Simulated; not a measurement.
# The valence band of HgSe as photoemission sees it, part 2 of 2

Aim: the valence spectrum of HgSe from He I to hard X-rays, and which orbitals make each feature.

From the literature, measured:
- Spin–orbit splitting, Delta0, Gamma8-Gamma7 valence band splitting at k=0: 0.38 eV (literature experimental value). Quoted in “Electronic, vibrational and thermodynamic properties of beta-HgS (metacinnabar), HgSe and HgTe”, 2009, arxiv:0908.2634.

DFT, PBE, plane-wave PAW, default files, scalar-relativistic (the session's first sound run).

So far: The structure; Self-consistent run, DOS and bands.

## 2. Self-consistent run, DOS and bands (continued)

Electrostatic potential energy in the ac plane of a cell with a along [110], b along [-110] and c along [001] of the cube at fractional y = 0.000, with atoms of Hg and Se within 0.2 Å of it. With pseudopotentials it is smooth inside the atoms' cores, unlike the true potential.

Values in eV, 9 rows by 16 columns, each cell a mean:
```
-34 -16   8  12  13  10  -6 -32 -34 -16   8  12  13  10  -6 -32
  0   8  12  13  13  12   9   2   0   8  12  13  13  12   9   2
 12  13  13  13  13  13  13  12  12  13  13  13  13  13  13  12
 13  13  13  13  13  13  13  13  13  13  13  13  13  13  13  13
 13  13  12  11  11  12  13  13  13  13  12  11  11  12  13  13
 13  12   6  -5  -6   2  11  13  13  12   6  -5  -6   2  11  13
 11  10  -4  -2   1  -8   8  11  11  10  -4  -2   1  -8   8  11
-10   2   1  -7  -7  -3   5  -7 -10   2   1  -7  -7  -3   5  -7
-36 -22   6   9   8   8 -11 -35 -36 -22   6   9   8   8 -11 -35
```
Columns run along a (8.6 Å; values clipped at the 3rd and 97th percentile), rows up along c (6.1 Å), edges of the conventional cell, whose origin can differ from the input's. Atoms in or near the plane, at fractional coordinates: Hg at (0.50, 0.00), Hg at (0.00, 0.00), Se at (0.75, 0.25), Se at (0.25, 0.25).

The spectra weight each projected shell by its atomic cross section (Dirac–Hartree–Slater) and angular factor, for unpolarised light with the analyser at 45° from the beam. Broadening, on top of any smearing of the DOS itself: a Gaussian of 0.35 eV and a Lorentzian of 0.2 eV plus 0.05 times the binding energy (full widths), Fermi edge at 300 K. Curves are cut 10 eV under the photon energy, above any shell that the free atom's threshold puts out of reach, or at the lower edge of the window: 15 eV at 150 eV, 15 eV at 1486.7 eV and 15 eV at 5950 eV. A star in tables and legends marks shells that hold the states left over by the projection (1.2 % of the filled ones), a stand-in for orbitals that the files don't project on. Dipole terms alone, which is rough above 3 keV; no background, satellites or final-state effects.

How the area divides among the shells (%):

| shell | 150 eV | 1486.7 eV | 5950 eV |
| --- | --- | --- | --- |
| Hg 6s | 1.4 | 0.9 | 2.0 |
| Hg 5d | 62.4 | 83.8 | 82.7 |
| Se 4s | 13.9 | 5.5 | 8.3 |
| Se 4p | 22.2 | 9.7 | 6.8 |

At this lattice the functional leaves a pressure of 4.7 GPa, which widens the bands against the functional's own equilibrium. At the Fermi level the DOS is 0.01 states/eV a cell, a small value.

## 3. With spin–orbit coupling

This step: DFT, PBE, plane-wave PAW, default files, with spin-orbit coupling.

Spin–orbit coupling splits and shifts levels of heavy atoms, so the bands are solved again with spinors.

The input, input.yaml:

```yaml
crystal:
  lattice:
    - [0.0, 3.039, 3.039]
    - [3.039, 0.0, 3.039]
    - [3.039, 3.039, 0.0]
  atoms:
    - { symbol: Hg, position: [0.0, 0.0, 0.0] }
    - { symbol: Se, position: [0.75, 0.75, 0.75] }
kpoints:
  mp_grid: { grid: [8, 8, 8] }
  band_path:
    path:
      - [[0.0, 0.0, 0.0], [-0.5, -0.5, 0.0], [-0.375, -0.375, 0.25]]
      - [[-0.375, 0.0, 0.375], [0.0, 0.0, 0.0], [0.0, 0.0, 0.5], [-0.5, -0.25, 0.25], [-0.5, -0.5, 0.0]]
    npoints: 15
scf:
  occupations: { method: fermi_dirac, width: 0.02 }
  n_extra_bands: 16
hamiltonian:
  xc: pbe
  pseudopotentials: { kind: paw_fr }
output:
  forces: true
  stress: true
  dos:
    projected: true
    de: 0.05
    e_range: [-30, 12]
    nscf_kmesh: { grid: [14, 14, 14] }
    method: { smearing: { sigma: 0.08, scheme: gaussian } }
  fatbands: true
magnetization:
  noncollinear: true
  spin_orbit: true
```

The run is started by

```console
dft run input.yaml --threads 2 --pin off --max-ram 4096MiB --backend cpu --events-out ev --progress --plain --runs-dir out
```

Numbers of over 12 decimals in the logs are rounded to 6 here.

Output:

```text
[...]
non-collinear run that drives no moment, with spin-orbit: no starting moment large enough to seed its density (crystal.atoms[].spin), no starting occupations that ask for one, no magnetisation constraint and no magnetic field, so the semilocal B_xc is pinned to zero
Crystal: 2 atoms, lattice volume = 56.133 Å³
Basis set: ecut = 420 eV, 1067 PW (Γ), exchange–correlation on 60×60×60 points (8 copies of the dense FFT grid, shifted against one another)
Bands: 52, of which v1, the nominal top of the filled ones, is band 36 counted from 1 (35 counted from 0)
Symmetry: 24 space group operations + 24 with time reversal
[...]
k-points: 29 of 512 (time reversal used)
Projection manifold: j_resolved (fully-relativistic pseudo-atomic orbitals)
[...]
SCF iter   1: F=—  HF=-19323.854268 eV  |F-HF|=—  |Δ(HF+E_count)|=         —  Δρ=2.96e-2  dr2=4.16e-1  dr2_m=0.00e0 (ungated)  ethr=3.10e-3  |M|=0.00e0 ∫|m|=0.00e0 μB  |m|>n=0.0e0 m-floor=0.0e0 τ_xc=0.0e0  β_m=0.30  ⟨swp⟩=7.1  Hψ=6945  notcnv=0  defer=88
[...]
SCF iter   7: F=-19323.709287 eV  HF=-19323.709287 eV  |F-HF|=7.20e-9  |Δ(HF+E_count)|=   1.03e-8  Δρ=6.70e-6  dr2=1.48e-8  dr2_m=0.00e0 (ungated)  ethr=2.47e-10  |M|=0.00e0 ∫|m|=0.00e0 μB  |m|>n=0.0e0 m-floor=0.0e0 τ_xc=0.0e0  ⟨swp⟩=4.9  Hψ=5086  notcnv=0
SCF 1 converged in 7 iterations: F = -19323.709287 eV  dr2 = 1.48e-8
[...]
NSCF: frozen V_eff on 92 k-points
[...]
SCF converged after 7 iterations
Magnetization: |M| = 0.0000 μB,  M = (+0.0000, +0.0000, +0.0000) μB
Absolute magnetization: 0.0000 μB (∫|m|)
  site 0: m = (+0.0000, +0.0000, +0.0000) μB, |m| = 0.0000 μB  (R = 1.09 Å)
  site 1: m = (+0.0000, +0.0000, +0.0000) μB, |m| = 0.0000 μB  (R = 1.09 Å)
Free energy (F): -19323.709287 eV
[...]
Internal energy: -19323.709170 eV  (E = F + TS)
E sigma→0 (E₀):  -19323.709229 eV
Entropy (-TS):   -0.000117 eV (-0.058 meV/atom)
Fermi energy:    8.985846 eV
[...]
--- Stress (GPa, compression-positive) ---
        4.118728       0.000000      -0.000000
       -0.000000       4.118728       0.000000
       -0.000000       0.000000       4.118728
  P = ⅓ Tr σ = 4.1187 GPa (41.187 kbar)
--- Band table (eV; the first three rows and the last of 29) ---
  k-point 0: bands = [... 32 lower, 8.7538, 8.7538, 8.9852, 8.9852, 8.9852, 8.9852, 13.3652, 13.3652, ... 12 higher]
  k-point 1: bands = [... 32 lower, 8.6496, 8.6496, 8.7790, 8.8766, 9.5200, 9.5200, 13.5037, 13.5037, ... 12 higher]
  k-point 2: bands = [... 32 lower, 8.2853, 8.2853, 8.4053, 8.5413, 9.9563, 9.9563, 14.0086, 14.0086, ... 12 higher]
  k-point 28: bands = [... 32 lower, 5.9725, 6.2582, 6.4174, 6.5535, 12.4300, 12.6266, 13.9660, 14.0701, ... 12 higher]
```

Wall time 52 s (2 threads of Arm Neoverse V2, shared host); peak memory 0.6 GiB; 1.7 min of CPU time.

Numbers from this step:

| Quantity | Value |
| --- | --- |
| free energy | -19323.7093 eV |
| energy at zero smearing | -19323.7092 eV |
| Fermi energy | 8.986 eV |
| pressure | 4.119 GPa |
| share of occupied states in no projected shell | 0.0127 of the occupied states in the window |
| DOS at the Fermi level | 0.0392 states/eV/cell |

The electronic bands at the labelled points (eV, zero at the Fermi level; # counts the bands kept):

| point | #13 | #14 | #15 | #16 | #17 | #18 | #19 | #20 |
| --- | --- | --- | --- | --- | --- | --- | --- | --- |
| Γ | -0.25 | -0.25 | -0.02 | -0.02 | -0.02 | -0.02 | 4.36 | 4.36 |
| 0.53 of the way | -1.53 | -1.53 | -1.47 | -1.47 | 2.30 | 2.30 | 3.33 | 3.33 |
| X | -2.45 | -2.45 | -2.43 | -2.43 | 2.71 | 2.71 | 2.87 | 2.87 |
| 0.47 of the way | -2.74 | -2.57 | -2.36 | -2.32 | 2.75 | 2.80 | 3.23 | 3.33 |
| U | -3.11 | -2.91 | -2.05 | -1.97 | 2.79 | 2.87 | 4.35 | 4.36 |
| jump to K | -3.11 | -2.91 | -2.05 | -1.97 | 2.79 | 2.87 | 4.35 | 4.36 |
| 0.47 of the way | -2.02 | -1.90 | -0.80 | -0.67 | 1.93 | 1.96 | 4.87 | 5.32 |
| Γ | -0.25 | -0.25 | -0.02 | -0.02 | -0.02 | -0.02 | 4.36 | 4.36 |
| 0.47 of the way | -0.67 | -0.67 | -0.55 | -0.41 | 0.92 | 0.92 | 4.91 | 4.91 |
| L | -1.19 | -1.19 | -0.99 | -0.99 | 1.00 | 1.00 | 5.75 | 5.75 |
| 0.53 of the way | -2.65 | -2.48 | -1.78 | -1.60 | 2.64 | 2.68 | 5.02 | 5.18 |
| W | -3.03 | -2.75 | -2.59 | -2.45 | 3.43 | 3.62 | 4.96 | 5.07 |
| 0.47 of the way | -2.81 | -2.60 | -2.52 | -2.43 | 3.07 | 3.19 | 3.59 | 3.76 |
| X | -2.45 | -2.45 | -2.43 | -2.43 | 2.71 | 2.71 | 2.87 | 2.87 |

Of the projections kept (Hg s, Hg d, Se s, Se p, not projected), the largest for each band there; the rest of the weight can lie on other orbitals:

| point | #13 | #14 | #15 | #16 | #17 | #18 | #19 | #20 |
| --- | --- | --- | --- | --- | --- | --- | --- | --- |
| Γ | Se p 0.79 | Se p 0.79 | Se p 0.86 | Se p 0.86 | Se p 0.86 | Se p 0.86 | not projected 0.98 | not projected 0.98 |
| X | Se p 0.86 | Se p 0.86 | Se p 0.90 | Se p 0.90 | Hg s 0.42 | Hg s 0.42 | not projected 0.98 | not projected 0.98 |
| U | Se p 0.84 | Se p 0.82 | Se p 0.87 | Se p 0.85 | Hg s 0.38 | Hg s 0.34 | not projected 0.77 | not projected 0.73 |
| K | Se p 0.84 | Se p 0.82 | Se p 0.87 | Se p 0.85 | Hg s 0.38 | Hg s 0.34 | not projected 0.77 | not projected 0.73 |
| Γ | Se p 0.79 | Se p 0.79 | Se p 0.86 | Se p 0.86 | Se p 0.86 | Se p 0.86 | not projected 0.98 | not projected 0.98 |
| L | Se p 0.80 | Se p 0.80 | Se p 0.88 | Se p 0.88 | Hg s 0.52 | Hg s 0.52 | not projected 0.95 | not projected 0.95 |

This run's widths, added to any smearing of the DOS itself: Gaussian 0.6 eV, Lorentzian 0.1 eV. The intensity by binding energy, zero at the Fermi level; values in % of the maximum within 13 eV:

| binding energy (eV) | 100 eV | 1486.7 eV | 5950 eV | 9251.7 eV |
| --- | --- | --- | --- | --- |
| -1.0 | 0.117 | 0.146 | 0.132 | 0.133 |
| -0.5 | 0.192 | 0.254 | 0.220 | 0.221 |
| 0.0 | 0.833 | 1.20 | 0.983 | 0.970 |
| 0.5 | 3.03 | 4.48 | 3.62 | 3.57 |
| 1.0 | 6.21 | 9.30 | 7.50 | 7.41 |
| 1.5 | 8.32 | 12.5 | 10.2 | 10.1 |
| 2.0 | 8.74 | 13.2 | 10.8 | 10.8 |
| 2.5 | 7.92 | 11.9 | 9.88 | 10.0 |
| 3.0 | 5.13 | 7.40 | 6.48 | 6.75 |
| 3.5 | 3.26 | 4.06 | 4.13 | 4.56 |
| 4.0 | 4.74 | 5.52 | 5.82 | 6.42 |
| 4.5 | 8.80 | 9.94 | 10.4 | 11.3 |
| 5.0 | 16.8 | 18.4 | 19.0 | 20.3 |
| 5.5 | 45.4 | 46.2 | 46.8 | 47.5 |
| 6.0 | 99.0 | 98.9 | 99.0 | 99.1 |
| 6.5 | 68.0 | 68.6 | 68.1 | 68.0 |
| 7.0 | 24.1 | 24.1 | 24.1 | 24.1 |
| 7.5 | 66.0 | 65.2 | 65.3 | 65.0 |
| 8.0 | 77.1 | 76.2 | 76.1 | 75.5 |
| 8.5 | 10.8 | 10.7 | 10.7 | 10.6 |
| 9.0 | 1.44 | 1.44 | 1.44 | 1.45 |
| 9.5 | 0.700 | 0.704 | 0.713 | 0.721 |
| 10.0 | 0.449 | 0.457 | 0.469 | 0.483 |
| 10.5 | 0.330 | 0.341 | 0.360 | 0.381 |
| 11.0 | 0.273 | 0.290 | 0.321 | 0.353 |
| 11.5 | 0.267 | 0.296 | 0.352 | 0.410 |
| 12.0 | 0.388 | 0.460 | 0.605 | 0.754 |
| 12.5 | 2.92 | 3.70 | 5.29 | 6.91 |
| 13.0 | 16.0 | 20.5 | 29.7 | 39.2 |
| 13.5 | 7.74 | 10.1 | 14.9 | 19.8 |
| 14.0 | 0.780 | 1.01 | 1.48 | 1.96 |
| 14.5 | 0.200 | 0.243 | 0.328 | 0.416 |
| 15.0 | 0.121 | 0.142 | 0.183 | 0.226 |

Spectra as before, but with a recipe of its own (widths, and in some runs the light), which changes peak heights and what is resolved: Gaussian 0.6 eV, Lorentzian 0.1 eV plus 0 times the binding energy, unpolarised light, analyser at 60°, Fermi edge at 300 K; some photon energies differ too.

Side by side:

| quantity | this run | base run | difference |
| --- | --- | --- | --- |
| DOS at the Fermi level (states/eV/cell) | 0.0392 | 0.0136 | 0.0256 |

## 4. Other settings

This step: DFT, PBE, plane-wave PAW, default files, scalar-relativistic; changed: scf.lower_state_search = "standard", kpoints.mp_grid.grid = [3, 3, 3].

Other settings are tried.

The input, input.yaml:

```yaml
crystal:
  lattice:
    - [0.0, 3.039, 3.039]
    - [3.039, 0.0, 3.039]
    - [3.039, 3.039, 0.0]
  atoms:
    - { symbol: Hg, position: [0.0, 0.0, 0.0] }
    - { symbol: Se, position: [0.75, 0.75, 0.75] }
kpoints:
  mp_grid: { grid: [3, 3, 3] }
scf:
  occupations: { method: fermi_dirac, width: 0.02 }
  n_extra_bands: 8
  lower_state_search: standard
hamiltonian:
  xc: pbe
  pseudopotentials: { kind: paw }
output:
  forces: true
  stress: true
  dos:
    projected: true
    de: 0.05
    e_range: [-30, 12]
    nscf_kmesh: { grid: [14, 14, 14] }
```

Output:

```text
[...]
Crystal: 2 atoms, lattice volume = 56.133 Å³
Basis set: ecut = 420 eV, 1067 PW (Γ), exchange–correlation on 60×60×60 points (8 copies of the dense FFT grid, shifted against one another)
Bands: 26, of which v1, the nominal top of the filled ones, is band 18 counted from 1 (17 counted from 0)
Symmetry: 24 space group operations
[...]
k-points: 4 of 27 (time reversal used)
[...]
SCF iter   1: F=—  HF=-19282.640624 eV  |F-HF|=—  |Δ(HF+E_count)|=         —  Δρ=1.72e-3  dr2=2.72e-3  ethr=1.77e-3  ⟨swp⟩=6.2  Hψ=460  notcnv=0
[...]
SCF iter   7: F=-19282.640934 eV  HF=-19282.640934 eV  |F-HF|=1.54e-8  |Δ(HF+E_count)|=   1.81e-7  Δρ=3.81e-6  dr2=5.36e-9  ethr=2.78e-10  ⟨swp⟩=9.0  Hψ=455  notcnv=0
SCF 1 converged in 7 iterations: F = -19282.640934 eV  dr2 = 5.36e-9
[...]
SCF converged after 7 iterations
Free energy (F): -19282.640934 eV
[...]
Internal energy: -19282.638106 eV  (E = F + TS)
E sigma→0 (E₀):  -19282.639520 eV
Entropy (-TS):   -0.002829 eV (-1.414 meV/atom)
Fermi energy:    8.981642 eV
[...]
--- Stress (GPa, compression-positive) ---
        5.909232       0.000000      -0.000000
       -0.000000       5.909232       0.000000
       -0.000000       0.000000       5.909232
  P = ⅓ Tr σ = 5.9092 GPa (59.092 kbar)
--- Band table (eV) ---
  k-point 0: bands = [... 14 lower, 2.4576, 8.0023, 8.9678, 8.9678, 8.9678, 14.4165, 14.4165, 14.4165, ... 4 higher]
  k-point 1: bands = [... 14 lower, 2.4770, 4.7413, 8.2118, 8.2118, 10.0791, 14.9574, 15.1591, 15.1591, ... 4 higher]
  k-point 2: bands = [... 14 lower, 2.5417, 4.9159, 7.1576, 7.1576, 11.6591, 12.1460, 16.7604, 17.2094, ... 4 higher]
  k-point 3: bands = [... 14 lower, 2.8824, 3.7721, 6.0221, 7.3523, 11.8546, 13.9224, 16.3251, 16.5872, ... 4 higher]
```

The job ended after 4.3 s (2 threads; peak memory 0.34 GiB).

Residual by cycle:

cycle, log10 residual and a bar from the least value:
```
        1       -2.6 ##############################
        2       -3.1 ###########################
        3       -3.5 #########################
        4       -4.4 ####################
        5       -5.2 ################
        6       -7.0 #######
        7       -8.3
```

The run finished with changed settings (scf.lower_state_search = "standard" and kpoints.mp_grid.grid = [3, 3, 3]); it serves as a test.

The two runs compared:

| quantity | this run | sound run | difference |
| --- | --- | --- | --- |
| free energy (eV) | -19282.64 | -19282.89 | 0.247 |
| energy at zero smearing (eV) | -19282.64 | -19282.89 | 0.249 |
| smearing term TS (eV) | 0.0028290 | 1.512e-4 | 0.00268 |
| Fermi energy (eV) | 8.9816 | 8.9139 | 0.0677 |
| pressure (GPa) | 5.9092 | 4.7170 | 1.19 |
| share of occupied states in no projected shell (of the occupied states in the window) | 0.0121 | 0.0118 | 3.0e-4 |
| DOS at the Fermi level (states/eV/cell) | 0.0134 | 0.0136 | -2.0e-4 |

One result that differs is the pressure, 5.91 GPa against 4.72 GPa.

## 5. Results

| Property | Result |
| --- | --- |
| least gap on the mesh and the path | under 0.05 eV or none |
| strongest listed peak within 13 eV of the zero, at 1486.7 eV | 6.6 eV binding, mostly Hg 5d |
| Hg 5d centre of the filled part | -6.43 eV (10.0 states an atom) |
| PBE (8.8 s on 2 threads) | no clear gap, highest Al Kα peak within 13 eV at 6.6 eV (Hg 5d) |
| spin–orbit (52 s on 2 threads) | no clear gap, highest Al Kα peak within 13 eV at 6.0 eV (Hg 5d) |

HgSe is without a gap at the base level, and its valence spectrum changes with photon energy as the shells' cross sections do. At 1486.7 eV the valence spectrum has its highest listed peak within 13 eV at 6.6 eV (Hg 5d). The shell named is the one with most of the intensity, cross sections included, not always the one with most states there. No difference from the measured values is worked out, since they weren't matched one to one with these outputs. At 150 eV the area is led by Hg 5d (62 %), at 5950 eV by Hg 5d (83 %). These are Kohn–Sham levels; self-energy shifts and satellites are missing. Semilocal functionals underbind filled localised shells, so the Hg 5d peak should lie deeper in a measurement, and spin–orbit coupling splits d and f lines of heavy atoms. Each run has its own recipe for the spectra (widths, photon energies, in some runs the light), so peak heights and places can differ between runs for that reason too.

[Logs are printed without paths, hosts, clocks, repeated set-up lines and the standing remarks that a program may print on its own settings, such as how far it seeks lower states.]

[Hosts, paths, dates, database ids (printed as entryN), source tags and the programs' standing remarks are cut or masked in the printed files.]

[Maps of the electrostatic potential energy from the program leave out the sawtooth potential of an applied field or a dipole correction, so their vacuum need not be flat; work functions include it.]

[Peak lists hold at most the 14 tallest peaks of each spectrum; further lines can be left out.]
